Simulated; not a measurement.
# Polarisability and absorbance of two-dimensional SnSeS (model structure), part 2 of 2

Wanted: the polarisability per area and the absorbance of a SnSeS (model structure) sheet. The structure is a model built here, which may or may not match a known phase.

DFT, PBE, plane-wave PAW, default files, scalar-relativistic, independent-particle optical response without local fields.

So far: The starting structure; Relaxation.

**3. Ground state and bands**

The self-consistent density comes first; it also tells whether there is a gap, which decides the occupations and the need for a Drude term.

This step: DFT, PBE, plane-wave PAW, default files, scalar-relativistic, ground state.

Input file input.yaml:

```yaml
crystal:
  lattice:
    - [3.7848912485, 3.3e-09, 0.0]
    - [-1.8924456271, 3.2778119701, 0.0]
    - [0.0, 0.0, 29.3538970518]
  atoms:
    - { symbol: Sn, position: [0.0, 0.0, 0.3190947777] }
    - { symbol: Se, position: [0.6666666667, 0.3333333333, 0.3741074809] }
    - { symbol: S, position: [0.3333333333, 0.6666666667, 0.2694232275] }
  periodic: [true, true, false]
kpoints:
  mp_grid: { grid: [7, 7, 1] }
  band_path:
    path:
      - [0.0, 0.0, 0.0]
      - [0.5, 0.0, 0.0]
      - [0.33333333, 0.33333333, 0.0]
      - [0.0, 0.0, 0.0]
    npoints: 20
scf:
  occupations: { method: fermi_dirac, width: 0.05 }
  n_extra_bands: 7
hamiltonian:
  xc: pbe
  pseudopotentials: { kind: paw }
output:
  forces: true
  stress: true
  populations: true
  write_bands: true
  write_density: true
  write_potential: true
  elf: true
  volumetric_format: npy
```

The run is started by

```console
> dft run input.yaml --threads 4 --pin off --max-ram 8192MiB --backend cpu --events-out ev --progress --plain --runs-dir out
```

Numbers of over 12 decimals in the logs are rounded to 6 here.

Log:

```text
[...]
Crystal: 3 atoms, lattice volume = 364.169 Å³
Basis set: ecut = 420 eV, 7107 PW (Γ), exchange–correlation on 54×54×400 points (8 copies of the dense FFT grid, shifted against one another)
Bands: 25, of which v1, the nominal top of the filled ones, is band 18 counted from 1 (17 counted from 0)
Symmetry: 6 space group operations
[...]
k-points: 8 of 49 (time reversal used)
[...]
SCF iter   1: F=—  HF=-12396.392855 eV  |F-HF|=—  |Δ(HF+E_count)|=         —  Δρ=1.26e-3  dr2=5.13e-2  ethr=1.77e-3  ⟨swp⟩=13.2  Hψ=1536  notcnv=0  defer=4
[...]
SCF iter   8: F=-12396.388000 eV  HF=-12396.388000 eV  |F-HF|=1.52e-8  |Δ(HF+E_count)|=   3.66e-7  Δρ=2.73e-6  dr2=2.02e-8  ethr=2.78e-10  ⟨swp⟩=26.9  Hψ=2126  notcnv=0
SCF 1 converged in 8 iterations: F = -12396.388000 eV  dr2 = 2.02e-8
[...]
NSCF: frozen V_eff on 61 k-points
SCF converged after 8 iterations
Free energy (F): -12396.388000 eV
[...]
Internal energy: -12396.387994 eV  (E = F + TS)
E sigma→0 (E₀):  -12396.387997 eV
Entropy (-TS):   -0.000006 eV (-0.002 meV/atom)
Fermi energy:    -5.717618 eV
[...]
--- Forces (eV/Å), atoms counted from 1 ---
  atom   1  Sn    -0.00000000    -0.00000000    -0.00316078
  atom   2  Se    -0.00000000    -0.00000000    -0.00003617
  atom   3  S      0.00000000     0.00000000     0.00327413
  max |Σ_I F_I| component: 7.72e-5 eV/Å
--- 2D stress c σ (N/m, compression-positive) ---
        0.030161       0.000000       0.000000
       -0.000000       0.030161       0.000000
        0.000000       0.000000       0.000000
  P = ½ c Tr σ = 0.0302 N/m
--- Band table (eV; the first three rows and the last of 8) ---
  k-point 0: bands = [... 14 lower, -7.1400, -7.1400, -6.2444, -6.2444, -4.5849, -2.9675, -1.4459, -1.4459, ... 3 higher]
  k-point 1: bands = [... 14 lower, -7.5271, -7.2837, -7.1653, -6.2829, -3.9890, -2.2567, -1.3842, -1.0203, ... 3 higher]
  k-point 2: bands = [... 14 lower, -8.2979, -8.1686, -7.0282, -6.4617, -4.4935, -1.9270, -0.5475, -0.4107, ... 3 higher]
  k-point 7: bands = [... 14 lower, -9.7711, -9.1088, -7.3180, -6.8893, -4.2146, -0.9689, -0.5199, 0.2877, ... 3 higher]
  the weakly bound empty levels are not read free of the cell's end (no_gap_told)
--- Löwdin populations: 3 sites ---
  site symbol       q [e]
     0     Sn     13.2716
     1     Se     16.2647
     2      S      6.3291
  spilling = 0.003735 (of n_electrons = 36.000000)
```

Run time: 8.4 s. Hardware: 4 threads of Arm Neoverse V2, shared host; peak memory 0.76 GiB.

The column dr2 measures how far the density is from self-consistency, as an energy; F and HF (Harris–Foulkes) agree once it is small.

Read-outs, printed or worked out from the files:

```
free energy                  : -12396.3880 eV
Fermi energy                 : -5.718 eV
gap by band count            : 1.064 eV
electrons                    : 36
symmetry operations          : 6
gap on the path              : 0.9669 eV
least direct gap on the path : 1.366 eV
```

There is a gap, 0.97 eV on the path, so no carriers' term is needed.

Electronic bands along the path, in eV, zero at the Fermi level; v1 is the highest filled band, c1 the lowest empty one:

| point | v4 | v3 | v2 | v1 | c1 | c2 | c3 | c4 |
| --- | --- | --- | --- | --- | --- | --- | --- | --- |
| Γ | -1.42 | -1.42 | -0.53 | -0.53 | 1.13 | 2.75 | 4.27 | 4.27 |
| halfway | -2.39 | -2.30 | -1.35 | -0.69 | 1.44 | 3.73 | 5.12 | 5.20 |
| M | -2.91 | -2.77 | -1.25 | -0.93 | 0.44 | 3.72 | 5.18 | 5.39 |
| halfway | -3.68 | -3.02 | -1.43 | -1.21 | 1.18 | 4.73 | 5.01 | 5.45 |
| K | -4.06 | -3.77 | -1.45 | -1.31 | 1.49 | 4.95 | 5.06 | 6.19 |
| halfway | -3.34 | -2.04 | -1.49 | -1.03 | 1.74 | 4.39 | 4.69 | 5.28 |
| Γ | -1.42 | -1.42 | -0.53 | -0.53 | 1.13 | 2.75 | 4.27 | 4.27 |

Electrostatic potential energy in the ca plane at fractional y = 0.000, with atoms of Sn within 0.2 Å of it. With pseudopotentials it is smooth inside the atoms' cores, unlike the true potential.

Ten even steps from '0' (-20 eV) to '9' (0 eV), each cell a mean:
```
99999999999999986209960478999999999999999999
99999999999999987401201688999999999999999999
99999999999999987642135778899999999999999999
99999999999999877776667767899999999999999999
99999999999999876778887656789999999999999999
99999999999999876777777656789999999999999999
99999999999999887764456777899999999999999999
99999999999999987520003678999999999999999999
99999999999999987305730478999999999999999999
99999999999999986129970378999999999999999999
```
Atoms in or near the plane, at fractional coordinates: Sn at (0.32, 0.00).

ELF in the ca plane at fractional y = 0.000, with atoms of Sn within 0.2 Å of it. It is the smooth field of the valence electrons, not physical close to the nuclei.

Values, 6 rows by 16 columns, each cell a mean:
```
0.00 0.00 0.00 0.00 0.01 0.09 0.22 0.10 0.25 0.08 0.02 0.00 0.00 0.00 0.00 0.00
0.00 0.00 0.00 0.01 0.14 0.41 0.39 0.26 0.46 0.44 0.15 0.01 0.00 0.00 0.00 0.00
0.00 0.00 0.00 0.03 0.36 0.70 0.55 0.21 0.60 0.70 0.37 0.04 0.00 0.00 0.00 0.00
0.00 0.00 0.00 0.03 0.31 0.65 0.52 0.23 0.59 0.66 0.32 0.03 0.00 0.00 0.00 0.00
0.00 0.00 0.00 0.01 0.07 0.27 0.32 0.24 0.37 0.29 0.08 0.01 0.00 0.00 0.00 0.00
0.00 0.00 0.00 0.00 0.01 0.07 0.20 0.05 0.23 0.05 0.01 0.00 0.00 0.00 0.00 0.00
```
Atoms in or near the plane, at fractional coordinates: Sn at (0.32, 0.00).

**4. Spectrum**

The spectrum is a sum over vertical transitions between filled and empty bands at the fixed density, so many empty bands are needed.

This step: DFT, PBE, plane-wave PAW, default files, scalar-relativistic, independent-particle optical response without local fields.

input.yaml, the sections that differ from step 3:

```yaml
kpoints:
  mp_grid: { grid: [7, 7, 1] }
scf:
  occupations: { method: fixed }
output:
  optics:
    e_range: [0, 15]
    de: 0.05
    sigma: 0.1
    nscf_kmesh: { grid: [18, 18, 1] }
    bands: { spectra_wanted_up_to: 15 }
# crystal, hamiltonian: as in step 3
```

Log:

```text
[...]
Crystal: 3 atoms, lattice volume = 364.169 Å³
Basis set: ecut = 420 eV, 7107 PW (Γ)
Bands: 22, of which v1, the nominal top of the filled ones, is band 18 counted from 1 (17 counted from 0)
Symmetry: 6 space group operations
[...]
k-points: 8 of 49 (time reversal used)
[...]
SCF iter   1: F=—  HF=-12396.392945 eV  |F-HF|=—  |Δ(HF+E_count)|=         —  Δρ=1.22e-3  dr2=4.97e-2  ethr=1.77e-3  ⟨swp⟩=8.1  Hψ=920  notcnv=0  defer=16
[...]
SCF iter  13: F=-12396.388000 eV  HF=-12396.388000 eV  |F-HF|=3.82e-11  |Δ(HF+E_count)|=  1.46e-11  Δρ=1.38e-8  dr2=4.51e-12  ethr=1.00e-12  ⟨swp⟩=2.2  Hψ=354  notcnv=0
SCF 1 converged in 13 iterations: F = -12396.388000 eV  dr2 = 4.51e-12
[...]
output.optics: what the bands over the 77 summed would add to eps1, eps2 and the energy-loss function is held between a lower and an upper bound (6 Lanczos steps). eps1, eps2 and their loss function (loss_summed_bands) are given on every row as the summed bands alone make them. Along an axis, on a row where the two bounds hold the loss function to about 1 % of the greater of itself and 0.5 % of |1/eps|, its cell (loss_completed) is given, with the completed eps1 and eps2 that it is formed of (a cell that is left empty reads nan in the table and null in the record). The two bounds hold it so along every axis on all 301 rows up to 15.000 eV. [rest of the remark cut]
SCF converged after 13 iterations
Free energy (F): -12396.388000 eV
[...]
Internal energy: -12396.388000 eV  (E = F + TS)
E sigma→0 (E₀):  -12396.388000 eV
Fermi energy:    -6.244306 eV
[...]
--- Band table (eV; the first three rows and the last of 8) ---
  k-point 0: bands = [... 14 lower, -7.1400, -7.1400, -6.2443, -6.2443, -4.5849, -2.9674, -1.4459, -1.4459]
  k-point 1: bands = [... 14 lower, -7.5271, -7.2836, -7.1653, -6.2828, -3.9890, -2.2566, -1.3840, -1.0203]
  k-point 2: bands = [... 14 lower, -8.2978, -8.1686, -7.0282, -6.4616, -4.4935, -1.9268, -0.5471, -0.4106]
  k-point 7: bands = [... 14 lower, -9.7711, -9.1087, -7.3179, -6.8893, -4.2145, -0.9688, -0.5198, 0.2877]
```

Elapsed: 86 s, on 4 threads; peak memory 1.5 GiB; 5.5 min of CPU time.

Read-outs, printed or worked out from the files:

* static polarisability along x: 4.534 Å
* onset (0.5 % absorbance, or the direct gap if higher): 1.414 eV
* strongest absorbance peak: 4.694 eV
* peak absorbance: 24.52 %
* least direct gap on the mesh: 1.365 eV
* bands summed: 77
* spectra valid up to: 21.48 eV
* program's estimate of the k-sum error in Im epsilon: 0.1 %
* electrons in the f-sum: 17.31

The absorbance of the free sheet, E ∥ x or y has structure finer than the step of the table below, so its rows give means over 0.5 eV, whole bins alone (the curve runs from 0 to 15 eV). Peaks (eV: height): 3.65: 20.9, 4.70: 24.5, 6.40: 17.6, 8.60: 14.2.

Absorbance of the free sheet, E ∥ x or y against photon energy; means over each step:

photon energy (eV), absorbance of the free sheet, E ∥ x or y (%) and a bar:
```
      1.0        0.0 
      1.5        0.8 #
      2.0        2.0 ####
      2.5        3.3 ######
      3.0        4.6 ########
      3.5       15.9 ############################
      4.0       13.6 ########################
      4.5       16.8 ##############################
      5.0       16.6 ##############################
      5.5       13.2 ########################
      6.0       15.0 ###########################
      6.5       15.6 ############################
      7.0        7.8 ##############
      7.5        5.5 ##########
      8.0        6.1 ###########
      8.5       11.5 ####################
      9.0       10.3 ##################
      9.5        7.1 #############
     10.0        6.2 ###########
     10.5        4.7 ########
     11.0        5.0 #########
     11.5        5.1 #########
     12.0        4.5 ########
     12.5        4.5 ########
     13.0        3.7 #######
     13.5        3.5 ######
     14.0        2.9 #####
     14.5        2.6 #####
```

The Im polarisability per area, E ∥ x or y has structure finer than the step of the table below, so its rows give means over 0.5 eV, whole bins alone (the curve runs from 0 to 15 eV). Peaks (eV: height): 3.65: 11.6, 4.70: 11.1, 6.00: 5.32, 8.60: 3.04.

Im polarisability per area, E ∥ x or y against photon energy; means over each step:

| photon energy (eV) | Im polarisability per area, E ∥ x or y (Å) |
| --- | --- |
| 0.5 | 0 |
| 1.0 | 0.00267 |
| 1.5 | 0.755 |
| 2.0 | 1.63 |
| 2.5 | 2.12 |
| 3.0 | 2.56 |
| 3.5 | 8.71 |
| 4.0 | 6.23 |
| 4.5 | 7.24 |
| 5.0 | 6.39 |
| 5.5 | 4.40 |
| 6.0 | 4.66 |
| 6.5 | 4.52 |
| 7.0 | 1.91 |
| 7.5 | 1.23 |
| 8.0 | 1.28 |
| 8.5 | 2.41 |
| 9.0 | 2.04 |
| 9.5 | 1.27 |
| 10.0 | 1.05 |
| 10.5 | 0.741 |
| 11.0 | 0.753 |
| 11.5 | 0.742 |
| 12.0 | 0.622 |
| 12.5 | 0.590 |
| 13.0 | 0.464 |
| 13.5 | 0.428 |
| 14.0 | 0.333 |
| 14.5 | 0.288 |

Re polarisability per area, E ∥ x or y against photon energy:

photon energy (eV), Re polarisability per area, E ∥ x or y (Å) and a bar from the least value:
```
      0.0        4.5 ####################
      0.5        4.6 #####################
      1.0        5.0 ######################
      1.5        5.9 ########################
      2.0        5.4 #######################
      2.5        6.6 ##########################
      3.0        6.6 ##########################
      3.5        8.0 ##############################
      4.0        2.0 #############
      4.5        4.0 ###################
      5.0       -1.8 ###
      5.5       -1.5 ###
      6.0       -0.9 #####
      6.5       -2.7 
      7.0       -2.7 
      7.5       -1.8 ###
      8.0       -0.8 #####
      8.5       -0.1 #######
      9.0       -1.9 ##
      9.5       -1.6 ###
     10.0       -1.5 ###
     10.5       -1.3 ####
     11.0       -1.0 #####
     11.5       -1.0 #####
     12.0       -1.0 #####
     12.5       -0.9 #####
     13.0       -0.9 #####
     13.5       -0.8 #####
     14.0       -0.8 #####
     14.5       -0.7 ######
     15.0       -0.7 ######
```

**5. Static response with local fields**

A static field by perturbation theory: the induced potential is included, and the Born charges come with it.

This step: DFT, PBE, plane-wave PAW, default files, scalar-relativistic, static field response by perturbation theory with local fields.

input.yaml, as its differences from that of step 4:

```diff
@@ -17,8 +17,2 @@
   pseudopotentials: { kind: paw }
-output:
-  optics:
-    e_range: [0, 15]
-    de: 0.05
-    sigma: 0.1
-    nscf_kmesh: { grid: [18, 18, 1] }
-    bands: { spectra_wanted_up_to: 15 }
+dielectric: {}
```

Log:

```text
[...]
Crystal: 3 atoms, lattice volume = 364.169 Å³
Basis set: ecut = 420 eV, 7107 PW (Γ), exchange–correlation on 54×54×400 points (8 copies of the dense FFT grid, shifted against one another)
Bands: 22, of which v1, the nominal top of the filled ones, is band 18 counted from 1 (17 counted from 0)
Symmetry: 6 space group operations
k-points: 16 of 49 (irreducible under 2 space group operations, time reversal used)
[...]
SCF iter   1: F=—  HF=-12396.393401 eV  |F-HF|=—  |Δ(HF+E_count)|=         —  Δρ=1.23e-3  dr2=4.98e-2  ethr=1.77e-3  ⟨swp⟩=8.0  Hψ=1828  notcnv=0  defer=32
[...]
SCF iter  10: F=-12396.388000 eV  HF=-12396.388000 eV  |F-HF|=1.84e-10  |Δ(HF+E_count)|=  9.97e-10  Δρ=6.95e-8  dr2=1.36e-11  ethr=1.00e-12  ⟨swp⟩=17.0  Hψ=2246  notcnv=0
SCF 1 converged in 10 iterations: F = -12396.388000 eV  dr2 = 1.36e-11
[...]
DFPT response loops at Γ: preconditioner auto → none (the input reference at scf.mixing.eps_inf says where Resta's filter doesn't serve); β = 0.50; Broyden in place of MSR1
── the response to a field inside a basis, on 10×10×1 k-points: an SCF that follows is theirs, and a resumed run solves both again ──
Bands: 19, of which v1, the nominal top of the filled ones, is band 18 counted from 1 (17 counted from 0)
k-points: 30 of 100 (irreducible under 2 space group operations, time reversal used)
[...]
Eigensolver: Dense (30 Hₖ)
SCF iter   1: F=—  HF=-12396.384092 eV  |F-HF|=—  |Δ(HF+E_count)|=         —  Δρ=6.75e-5  dr2=1.77e-5  ethr=1.00e-1
[...]
SCF iter   5: F=-12396.384093 eV  HF=-12396.384093 eV  |F-HF|=3.03e-9  |Δ(HF+E_count)|=   2.40e-7  Δρ=3.63e-6  dr2=3.91e-8  ethr=1.02e-9
SCF 1 converged in 5 iterations: F = -12396.384093 eV  dr2 = 3.91e-8
[...]
SCF converged after 10 iterations
Free energy (F): -12396.388000 eV
[...]
Internal energy: -12396.388000 eV  (E = F + TS)
E sigma→0 (E₀):  -12396.388000 eV
Fermi energy:    -6.244373 eV
[...]
--- Band table (eV; the first three rows and the last of 16) ---
  k-point 0: bands = [... 14 lower, -7.1400, -7.1400, -6.2444, -6.2444, -4.5850, -2.9675, -1.4460, -1.4460]
  k-point 1: bands = [... 14 lower, -7.5272, -7.2837, -7.1653, -6.2829, -3.9890, -2.2567, -1.3843, -1.0203]
  k-point 2: bands = [... 14 lower, -8.2979, -8.1686, -7.0282, -6.4616, -4.4936, -1.9270, -0.5476, -0.4107]
  k-point 15: bands = [... 14 lower, -9.1464, -8.3448, -7.2524, -6.7407, -4.3528, -1.2535, -0.7701, -0.2179]
--- Dielectric response (ions clamped): 3 representative field directions + reference, inside a basis on a mesh of 100 k-points (Σ response iterations 18) ---
  ε∞ (high-frequency dielectric tensor):
        2.809995     0.000000     0.000000
        0.000000     2.809995     0.000000
        0.000000     0.000000     1.171328
  α∞ (the layer's polarisability for a field applied outside it; Å, Gaussian; ε∞ is over the cell's 29.354 Å):
        4.227983     0.000000     0.000000
        0.000000     4.227983     0.000000
        0.000000     0.000000     0.400206
  Born effective charges Z* (e; rows j = field, columns β = displacement):
    site 0:
         4.93667    0.00000    0.00000
         0.00000    4.93667   -0.00000
         0.00000   -0.00000    0.32090
    site 1:
        -2.49751   -0.00000   -0.00000
        -0.00000   -2.49751    0.00000
        -0.00000    0.00000   -0.14355
    site 2:
        -2.43916    0.00000   -0.00000
        -0.00000   -2.43916    0.00000
        -0.00000   -0.00000   -0.17735
  Z* charge neutrality: 8.260e-3 e pre-enforcement
  solved inside a basis spanned on kpoints, on 10×10×1 k-points, its susceptibility summed on 14×14×1: ε∞ is read to err by 1.0e-2, Z* by 4.9e-2 e (field_mesh: kpoints solves on kpoints); Z* is corrected for what the basis lacks
```

Wall time 46 s (4 threads); peak memory 1.2 GiB.

Read-outs, printed or worked out from the files:

* static polarisability along x: 4.228 Å

Polarisability per area with local fields (Å):

```
4.23 0.00 0.00
0.00 4.23 0.00
0.00 0.00 0.40
```

Diagonal elements. Born, by row:

| atom | Z*xx (e) | Z*yy (e) | Z*zz (e) |
| --- | --- | --- | --- |
| Sn1 | 4.937 | 4.937 | 0.321 |
| Se2 | -2.498 | -2.498 | -0.144 |
| S3 | -2.439 | -2.439 | -0.177 |

The principal values of the polarisability per area with local fields are 0.40, 4.23 and 4.23 Å.

**6. What came out**

| Property | Result |
| --- | --- |
| gap on the path | 0.967 eV |
| least direct gap on the path | 1.37 eV |
| static polarisability along x | 4.53 Å |
| onset (0.5 % absorbance, or the direct gap if higher) | 1.41 eV |
| strongest absorbance peak | 4.69 eV |
| peak absorbance | 24.5 % |
| static polarisability along x (static response with local fields) | 4.23 Å |

What this shows: At this level (PBE, independent particles) the SnSeS sheet has a static in-plane polarisability of 4.53 Å (4.23 Å with local fields) and absorbs 2.1 % of green light at normal incidence. The gap is indirect (0.97 eV), so absorption without phonons can begin only at the direct gap of 1.37 eV. In the base run the highest peak of the absorbance is 24.5 % of normally incident light, at 4.69 eV (E ∥ x, up to 15 eV). With local fields and the functional's kernel the static response is 4.23 against 4.53 for independent particles (-7 %). In the base spectrum excitons and phonon-assisted transitions are missing, and so are local fields; PBE gaps are as a rule too small, which pulls the onset down and the polarisability up. In the base run ε includes the program's bounded estimate of what the bands above those summed add. Spin-orbit coupling is left out although heavy atoms are present. In the base run the cell is 29.4 Å high, and the in-plane polarisability is (ε − 1) times that height over 4π; a run in another cell uses its own height.

[Logs are printed without paths, hosts, clocks, repeated set-up lines and the standing remarks that a program may print on its own settings, such as how far it seeks lower states.]

[Hosts, paths, dates, database ids (printed as entryN), source tags and the programs' standing remarks are cut or masked in the printed files.]
